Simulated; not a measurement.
## Zr3N4 (R-3m): the gap up the ladder of methods

What gap does each level of theory give for Zr3N4 (R-3m), and in what time?

Main program and level: unnamed code; density functionals, hybrids and G0W0, plane waves, PAW.

Most raw output is cut from this account.

In doubt: masses and optical values from hybrid runs of this build are listed as unsure (steps 7, 8), which bears on the screening that GW takes from such a start.

### Step 1. Starting point

Symmetry: R-3m, No. 166, trigonal system. The conventional cell has a = 3.435 Å, b = 3.435 Å, c = 25.352 Å, α = 90.00°, β = 90.00°, γ = 120.00°. Nearest to Zr lie 7 N at 2.05 to 2.60 Å. Nearest to Zr lie 6 N at 2.29 Å. Nearest to N lie 6 Zr at 2.29 to 2.60 Å. Nearest to N lie 4 Zr at 2.05 to 2.28 Å. Farther neighbours and most contacts between anions are not listed.

The cell and positions are those that the Materials Project relaxed with its own functionals (PBE, PBE+U or r2SCAN), kept fixed.

The logs state that the PAW files were generated under PBE.

### Step 2. LDA on the 8×8×8 mesh

Levels along a band path and on the mesh show where this functional puts the band edges.

This step: DFT, LDA, plane waves, PAW; PAW set soft_1.

Contents of input.yaml:

```yaml
crystal:
  lattice:
    - [1.7177219876, 0.9917272519, 8.4506936434]
    - [-1.7177219876, 0.9917272519, 8.4506936434]
    - [0.0, -1.9834545038, 8.4506936434]
  atoms:
    - { symbol: Zr, position: [0.22195289, 0.22195289, 0.22195289] }
    - { symbol: Zr, position: [0.77804711, 0.77804711, 0.77804711] }
    - { symbol: Zr, position: [0.0, 0.0, 0.0] }
    - { symbol: "N", position: [0.62178125, 0.62178125, 0.62178125] }
    - { symbol: "N", position: [0.86793999, 0.86793999, 0.86793999] }
    - { symbol: "N", position: [0.13206001, 0.13206001, 0.13206001] }
    - { symbol: "N", position: [0.37821875, 0.37821875, 0.37821875] }
kpoints:
  mp_grid: { grid: [8, 8, 8] }
  band_path:
    path:
      - [[0.0, 0.0, 0.0], [0.5, 0.5, 0.5], [0.82415194, 0.17584806, 0.5]]
      - [[0.5, -0.17584806, 0.17584806], [0.5, 0.0, 0.0], [0.0, 0.0, 0.0], [0.33792403, -0.33792403, 0.0]]
      - [[0.66207597, 0.0, 0.33792403], [0.5, 0.0, 0.5], [0.0, 0.0, 0.0]]
    npoints: 10
hamiltonian:
  xc: lda
  pseudopotentials: { kind: paw, paw: { folder: soft_1 }, xc_functional: pbe }
scf:
  occupations: { method: fermi_dirac, width: 0.02 }
  n_extra_bands: 6
output:
  eigenvalues: true
  write_density: true
  write_potential: true
  elf: true
  volumetric_format: npy
```

The run is started by

```sh
dft run input.yaml --threads 4 --pin off --max-ram 138240MiB --backend cuda --events-out ev --progress --plain --runs-dir out --devices 1 --max-vram 26GiB
```

The job ended after 9.7 s (1 × NVIDIA H100 80GB HBM3 (shared by 3 runs) with 4 threads of AMD EPYC 7R13 (Zen 3), shared host; peak memory 0.93 GiB).

Numbers from this step:

```
filled bands         : 28
gap                  : 1.038 eV
valence top at       : Γ
conduction bottom at : F
least direct gap     : 1.100 eV
```

Over mesh and path the gap is 1.038 eV, from k = Γ to k = (0.500, 0.000, 0.500). The least direct gap found is 1.100 eV, at k = Γ.

### Step 3. LDA+SOC on the 8×8×8 mesh

This run has two-component orbitals with spin-orbit coupling.

This step: DFT, LDA with spin-orbit coupling, plane waves, PAW; PAW set soft_1.

input.yaml, the sections that differ from step 2:

```yaml
kpoints:
  mp_grid: { grid: [8, 8, 8] }
  band_path:
    path:
      - [0.0, 0.0, 0.0]
      - [0.5, 0.5, 0.5]
      - [0.82415194, 0.17584806, 0.5]
      - [0.5, -0.17584806, 0.17584806]
      - [0.5, 0.0, 0.0]
      - [0.33792403, -0.33792403, 0.0]
      - [0.66207597, 0.0, 0.33792403]
      - [0.5, 0.0, 0.5]
    npoints: 1
hamiltonian:
  xc: lda
  pseudopotentials: { kind: paw_fr, paw: { folder: soft_1 }, xc_functional: pbe }
scf:
  occupations: { method: fermi_dirac, width: 0.02 }
  n_extra_bands: 12
magnetization:
  noncollinear: true
  spin_orbit: true
# crystal, output: as in step 2
```

Run time: 16 s. Hardware: 1 × NVIDIA H100 80GB HBM3 (shared by 3 runs) with 4 threads; peak memory 1.2 GiB; 26 s of CPU time.

This step gave:

- gap: 1.039 eV
- valence top at: Γ
- conduction bottom at: F
- least direct gap: 1.091 eV

Over mesh and listed points the gap is 1.039 eV, from k = Γ to k = (0.500, 0.000, 0.500). The least direct gap found is 1.091 eV, at k = Γ. LDA+SOC against LDA: 1.039 − 1.038 = +0.001 eV, with the same mesh, set of files (read in its fully relativistic form for the spin-orbit run) and cutoff, and both edges at the same k points. The spin-orbit run sees mesh and listed points alone, so its gap is an upper bound: the coupling can move an edge off these points, and the change over the zone, its sign included where it is small, is not known.

### Step 4. HSE06 on the 6×6×6 mesh

HSE06 mixes in a quarter of exact exchange at short range.

This step: DFT, HSE06, plane waves, PAW; PAW set soft_1.

input.yaml: that of step 3 with these lines changed.

```diff
@@ -14,3 +14,3 @@
 kpoints:
-  mp_grid: { grid: [8, 8, 8] }
+  mp_grid: { grid: [6, 6, 6] }
   band_path:
@@ -27,15 +27,8 @@
 hamiltonian:
-  xc: lda
-  pseudopotentials: { kind: paw_fr, paw: { folder: soft_1 }, xc_functional: pbe }
+  xc: hse06
+  pseudopotentials: { kind: paw, paw: { folder: soft_1 } }
 scf:
-  occupations: { method: fermi_dirac, width: 0.02 }
-  n_extra_bands: 12
-magnetization:
-  noncollinear: true
-  spin_orbit: true
+  occupations: { method: fixed }
+  n_extra_bands: 6
 output:
   eigenvalues: true
-  write_density: true
-  write_potential: true
-  elf: true
-  volumetric_format: npy
```

It took 32 s on 1 × NVIDIA H100 80GB HBM3 (shared by 3 runs) with 4 threads; peak memory 2.1 GiB.

This step gave:

| Quantity | Value |
| --- | --- |
| gap | 1.924 eV |
| valence top at | Γ |
| conduction bottom at | F |
| least direct gap | 2.077 eV |
| exact-exchange fraction | 0.25 |

Over mesh and listed points the gap is 1.924 eV, from k = Γ to k = (0.500, 0.000, 0.500). The least direct gap found is 2.077 eV, at k = Γ. HSE06 against LDA: 1.924 − 1.038 = +0.886 eV. The runs also differ in mesh (8×8×8 and 6×6×6), so how much of this comes from the functional alone is not known. The program's warnings for this run: metallic iterate.

### Step 5. PBE0 on the 6×6×6 mesh

PBE0 mixes in a quarter of exact exchange at all distances.

This step: DFT, PBE0, plane waves, PAW; PAW set soft_1.

input.yaml: that of step 4 with these lines changed.

```diff
@@ -27,3 +27,3 @@
 hamiltonian:
-  xc: hse06
+  xc: pbe0
   pseudopotentials: { kind: paw, paw: { folder: soft_1 } }
```

The job ended after 33 s (1 × NVIDIA H100 80GB HBM3 (shared by 3 runs) with 4 threads; peak memory 2.1 GiB; 85 s of CPU time).

This step gave:

* gap: 2.616 eV
* valence top at: Γ
* conduction bottom at: F
* least direct gap: 2.763 eV
* exact-exchange fraction: 0.25

Over mesh and listed points the gap is 2.616 eV, from k = Γ to k = (0.500, 0.000, 0.500). The least direct gap found is 2.763 eV, at k = Γ. PBE0 against HSE06: 2.616 − 1.924 = +0.692 eV, with the same mesh, files and cutoff, and both edges at the same k points. The program's warnings for this run: metallic iterate.

### Step 6. G0W0@LDA, 6×6×6 mesh, 684 empty bands, screening to 230 eV, PAW set soft_1 files

G0W0 replaces the xc potential by a self-energy built once from the orbitals of the start. Levels are corrected in the window of bands that the input names, at points of the mesh.

This step: G0W0 on LDA, plane waves, PAW; PAW set soft_1.

input.yaml: that of step 5 with these lines changed.

```diff
@@ -15,20 +15,12 @@
   mp_grid: { grid: [6, 6, 6] }
-  band_path:
-    path:
-      - [0.0, 0.0, 0.0]
-      - [0.5, 0.5, 0.5]
-      - [0.82415194, 0.17584806, 0.5]
-      - [0.5, -0.17584806, 0.17584806]
-      - [0.5, 0.0, 0.0]
-      - [0.33792403, -0.33792403, 0.0]
-      - [0.66207597, 0.0, 0.33792403]
-      - [0.5, 0.0, 0.5]
-    npoints: 1
 hamiltonian:
-  xc: pbe0
-  pseudopotentials: { kind: paw, paw: { folder: soft_1 } }
+  xc: lda
+  pseudopotentials: { kind: paw, paw: { folder: soft_1 }, xc_functional: pbe }
 scf:
   occupations: { method: fixed }
-  n_extra_bands: 6
-output:
-  eigenvalues: true
+gw:
+  n_empty_bands: 684
+  ecut_chi: 230.0
+  qp_bands: [v2, c2]
+  qp_kpoints: band_edges
+  screening: { model: contour_deformation }
```

Wall time 5.4 min (1 × NVIDIA H100 80GB HBM3 (shared by 3 runs) with 4 threads); peak memory 4.1 GiB.

Numbers from this step:

```
bands summed                                    : 712
RPA ε∞ on this mesh (eigenvalues)               : 9.492, 11.78, 11.78
plane waves in the screening matrix             : 699
G0W0 gap over the corrected points              : 1.725 eV
k of the valence top                            : 0, 0, 0
k of the conduction bottom                      : 0, -0.5, -0.5
starting gap on the mesh                        : 1.038 eV
Z at the valence top                            : 0.7436
Z at the conduction bottom                      : 0.7717
least direct G0W0 gap over the corrected points : 1.931 eV
```

Over 24 of 32 irreducible mesh points the G0W0 gap is 1.725 eV, from k = Γ to k = (0.000, -0.500, -0.500). The LDA gap of this run on the mesh is 1.038 eV. The two states that bound the G0W0 gap lie that far apart at the start, so the correction of the gap is 1.725 − 1.038 = +0.687 eV.

### Step 7. G0W0@HSE06, 6×6×6 mesh, 317 empty bands, screening to 138 eV, PAW set soft_1 files

This step: G0W0 on HSE06, plane waves, PAW; PAW set soft_1.

input.yaml: that of step 6 with these lines changed.

```diff
@@ -16,4 +16,4 @@
 hamiltonian:
-  xc: lda
-  pseudopotentials: { kind: paw, paw: { folder: soft_1 }, xc_functional: pbe }
+  xc: hse06
+  pseudopotentials: { kind: paw, paw: { folder: soft_1 } }
 scf:
@@ -21,4 +21,4 @@
 gw:
-  n_empty_bands: 684
-  ecut_chi: 230.0
+  n_empty_bands: 317
+  ecut_chi: 138
   qp_bands: [v2, c2]
```

Wall time 2.9 min (1 × NVIDIA H100 80GB HBM3 (shared by 3 runs) with 4 threads); peak memory 3.1 GiB; 5.4 min of CPU time.

This step gave:

| Quantity | Value |
| --- | --- |
| bands summed | 345 |
| RPA ε∞ on this mesh (eigenvalues) | 6.856, 8.099, 8.099 |
| plane waves in the screening matrix | 329 |
| G0W0 gap over the corrected points | 1.820 eV |
| k of the valence top | 0, 0, 0 |
| k of the conduction bottom | 0, -0.5, -0.5 |
| starting gap on the mesh | 1.924 eV |
| Z at the valence top | 0.7803 |
| Z at the conduction bottom | 0.8045 |
| least direct G0W0 gap over the corrected points | 1.988 eV |

Over 22 of 32 irreducible mesh points the G0W0 gap is 1.820 eV, from k = Γ to k = (0.000, -0.500, -0.500). The HSE06 gap of this run on the mesh is 1.924 eV. The two states that bound the G0W0 gap lie that far apart at the start, so the correction of the gap is 1.820 − 1.924 = −0.104 eV. G0W0@HSE06 against G0W0@LDA with 345 bands (a further run, in the table below): 1.820 − 1.635 = +0.185 eV, with the same mesh, files and cutoffs, and both edges at the same k points. The program's warnings for this run: metallic iterate.

### Step 8. G0W0@PBE0, 6×6×6 mesh, 317 empty bands, screening to 138 eV, PAW set soft_1 files

This step: G0W0 on PBE0, plane waves, PAW; PAW set soft_1.

input.yaml: that of step 7 with these lines changed.

```diff
@@ -16,3 +16,3 @@
 hamiltonian:
-  xc: hse06
+  xc: pbe0
   pseudopotentials: { kind: paw, paw: { folder: soft_1 } }
```

Wall time 2.3 min (1 × NVIDIA H100 80GB HBM3 (shared by 3 runs) with 4 threads); peak memory 3 GiB; 4.4 min of CPU time.

Numbers from this step:

* bands summed: 345
* RPA ε∞ on this mesh (eigenvalues): 6.208, 7.275, 7.275
* plane waves in the screening matrix: 329
* G0W0 gap over the corrected points: 1.977 eV
* k of the valence top: 0, 0, 0
* k of the conduction bottom: 0, -0.5, -0.5
* starting gap on the mesh: 2.616 eV
* Z at the valence top: 0.7926
* Z at the conduction bottom: 0.8164
* least direct G0W0 gap over the corrected points: 2.155 eV

Over 22 of 32 irreducible mesh points the G0W0 gap is 1.977 eV, from k = Γ to k = (0.000, -0.500, -0.500). The PBE0 gap of this run on the mesh is 2.616 eV. The two states that bound the G0W0 gap lie that far apart at the start, so the correction of the gap is 1.977 − 2.616 = −0.639 eV. G0W0@PBE0 against G0W0@HSE06 with 345 bands: 1.977 − 1.820 = +0.157 eV, with the same mesh, files and cutoffs, and both edges at the same k points. The program's warnings for this run: coarse exchange mesh; metallic iterate.

### Step 9. Gap and time by level

Each gap is the least one over the points named; times are wall times on shared hosts, not benchmarks. A G0W0 time includes the run's own self-consistent start. Runs with listed points see these and the mesh alone, so an edge that moves elsewhere is missed. Rows marked * are further runs, not shown as steps, whose inputs differ from the G0W0 step on the same start in the columns given; solver thresholds can differ too. Symmetry makes (0.500, 0.000, 0.500) and (0.000, -0.500, -0.500) one point.

```
     level   mesh       files, cutoff  bands summed, screening                            points  gap (eV)  valence top        conduction bottom  least direct gap (eV)     time
       LDA  8×8×8  soft_1 PAW, 420 eV                        -                     mesh and path     1.038            Γ    (0.500, 0.000, 0.500)                  1.100    9.7 s
   LDA+SOC  8×8×8  soft_1 PAW, 420 eV                        -            mesh and listed points     1.039            Γ    (0.500, 0.000, 0.500)                  1.091     16 s
     HSE06  6×6×6  soft_1 PAW, 420 eV                        -            mesh and listed points     1.924            Γ    (0.500, 0.000, 0.500)                  2.077     32 s
      PBE0  6×6×6  soft_1 PAW, 420 eV                        -            mesh and listed points     2.616            Γ    (0.500, 0.000, 0.500)                  2.763     33 s
 G0W0@LDA*  6×6×6  soft_1 PAW, 420 eV               140, 69 eV  24 of 32 irreducible mesh points     1.465            Γ  (0.000, -0.500, -0.500)                  1.623     40 s
 G0W0@LDA*  6×6×6  soft_1 PAW, 420 eV              345, 138 eV  24 of 32 irreducible mesh points     1.635            Γ  (0.000, -0.500, -0.500)                  1.820  1.7 min
  G0W0@LDA  6×6×6  soft_1 PAW, 420 eV              712, 230 eV  24 of 32 irreducible mesh points     1.725            Γ  (0.000, -0.500, -0.500)                  1.931  5.4 min
 G0W0@LDA*  4×4×4  soft_1 PAW, 420 eV              345, 138 eV  11 of 13 irreducible mesh points     1.606            Γ  (0.000, -0.500, -0.500)                  1.792     25 s
G0W0@HSE06  6×6×6  soft_1 PAW, 420 eV              345, 138 eV  22 of 32 irreducible mesh points     1.820            Γ  (0.000, -0.500, -0.500)                  1.988  2.9 min
 G0W0@PBE0  6×6×6  soft_1 PAW, 420 eV              345, 138 eV  22 of 32 irreducible mesh points     1.977            Γ  (0.000, -0.500, -0.500)                  2.155  2.3 min
```

### Step 10. What came out

| Item | Value |
| --- | --- |
| LDA, over mesh and path | 1.038 eV |
| LDA+SOC, over mesh and listed points | 1.039 eV |
| HSE06, over mesh and listed points | 1.924 eV |
| PBE0, over mesh and listed points | 2.616 eV |
| G0W0@LDA (712 bands, 6×6×6), over 24 of 32 irreducible mesh points | 1.725 eV |
| G0W0@HSE06, over 22 of 32 irreducible mesh points | 1.820 eV |
| G0W0@PBE0, over 22 of 32 irreducible mesh points | 1.977 eV |
| known limits | finite bands, screening cutoff and k mesh; no spin-orbit coupling in G0W0 |

The rows run from 1.038 eV (LDA) to 2.616 eV (PBE0). They differ in mesh, bands and screening cutoff of G0W0 and the points over which the gap was sought as well as in level, so only pairs that share these are like for like. LDA+SOC against LDA: 1.039 − 1.038 = +0.001 eV, with the same mesh, set of files (read in its fully relativistic form for the spin-orbit run) and cutoff, and both edges at the same k points. The spin-orbit run sees mesh and listed points alone, so its gap is an upper bound: the coupling can move an edge off these points, and the change over the zone, its sign included where it is small, is not known. PBE0 against HSE06: 2.616 − 1.924 = +0.692 eV, with the same mesh, files and cutoff, and both edges at the same k points. G0W0@HSE06 against G0W0@LDA with 345 bands: 1.820 − 1.635 = +0.185 eV, with the same mesh, files and cutoffs, and both edges at the same k points. G0W0@PBE0 against G0W0@HSE06 with 345 bands: 1.977 − 1.820 = +0.157 eV, with the same mesh, files and cutoffs, and both edges at the same k points. G0W0@LDA (712 bands, 6×6×6) moves the gap of its own start on the mesh by 1.725 − 1.038 = +0.687 eV, between the same two levels. Both edges that LDA shows over mesh and path lie at k points where levels were corrected. Levels at other points were not corrected, so a lower G0W0 gap elsewhere in the zone is not ruled out. G0W0@HSE06 moves the gap of its own start on the mesh by 1.820 − 1.924 = −0.104 eV, between the same two levels. Both edges that HSE06 shows over mesh and listed points lie at k points where levels were corrected. Levels at other points were not corrected, so a lower G0W0 gap elsewhere in the zone is not ruled out. G0W0@PBE0 moves the gap of its own start on the mesh by 1.977 − 2.616 = −0.639 eV, between the same two levels. Both edges that PBE0 shows over mesh and listed points lie at k points where levels were corrected. Levels at other points were not corrected, so a lower G0W0 gap elsewhere in the zone is not ruled out. What spin-orbit coupling does to the G0W0 levels was not computed, so no sum with the G0W0 gap is formed. For G0W0@LDA: from 140 bands and 69 eV to 712 bands and 230 eV the gap moves by 1.725 − 1.465 = +0.260 eV (rung by rung 1.465, 1.635, 1.725 eV); bands and screening cutoff rise together, so their parts are not told apart. A line in one over the bands through the two highest rungs gives 1.725 + (1.725 − 1.635) × 345 / (712 − 345) = 1.810 eV, and through the pair below 1.635 + (1.635 − 1.465) × 140 / (345 − 140) = 1.751 eV. The two differ by 0.059 eV, not under the 0.030 eV asked, so the law does not hold well over these rungs and the limit is not known. The other G0W0 rows are shown at one basis each (345 bands), so their distance from the limit is not known here. With the 4×4×4 mesh in place of the 6×6×6 mesh and all else as in the G0W0@LDA row with 345 bands, the gap differs by 1.606 − 1.635 = −0.029 eV, and that of the start by 1.029 − 1.038 = −0.009 eV. For G0W0@HSE06: the program's warnings for this run: metallic iterate. For G0W0@PBE0: the program's warnings for this run: coarse exchange mesh; metallic iterate. The G0W0 runs are scalar-relativistic. G0W0@LDA runs of this series with other atomic data on the same mesh, not shown as steps, give 1.637 eV (hard PAW, 870 eV, 345 bands, screening to 138 eV; the table's row with the same empty bands and screening cutoff has 1.635 eV); where bands and cutoffs differ too, the part of the files is not isolated.

[Paths, hosts, dates, memory and timing lines, banners, echoed tables and standing remarks are left out of the program output.]

[Logs are printed without paths, hosts, clocks, repeated set-up lines and the standing remarks that a program may print on its own settings, such as how far it seeks lower states.]

[Runs of the session that timed out or met a known fault of the program may be left out.]

[Cells called generated may have been cut or substituted from an entry of the Crystallography Open Database or the Materials Project.]

[Hosts, paths, dates, database ids (printed as entryN), source tags and the programs' standing remarks are cut or masked in the printed files.]

[Where an RPA ε∞ is given, it is that of the G0W0 mesh and is not shown converged in it. Names of k-points follow the symmetry that the program found, which can be lower than the space group named. Band edges on a path are those of the sampled points; other points can move an edge, and change direct to indirect where valleys lie close.]

[Hybrid gaps are those of their k-mesh and are not shown converged in it.]
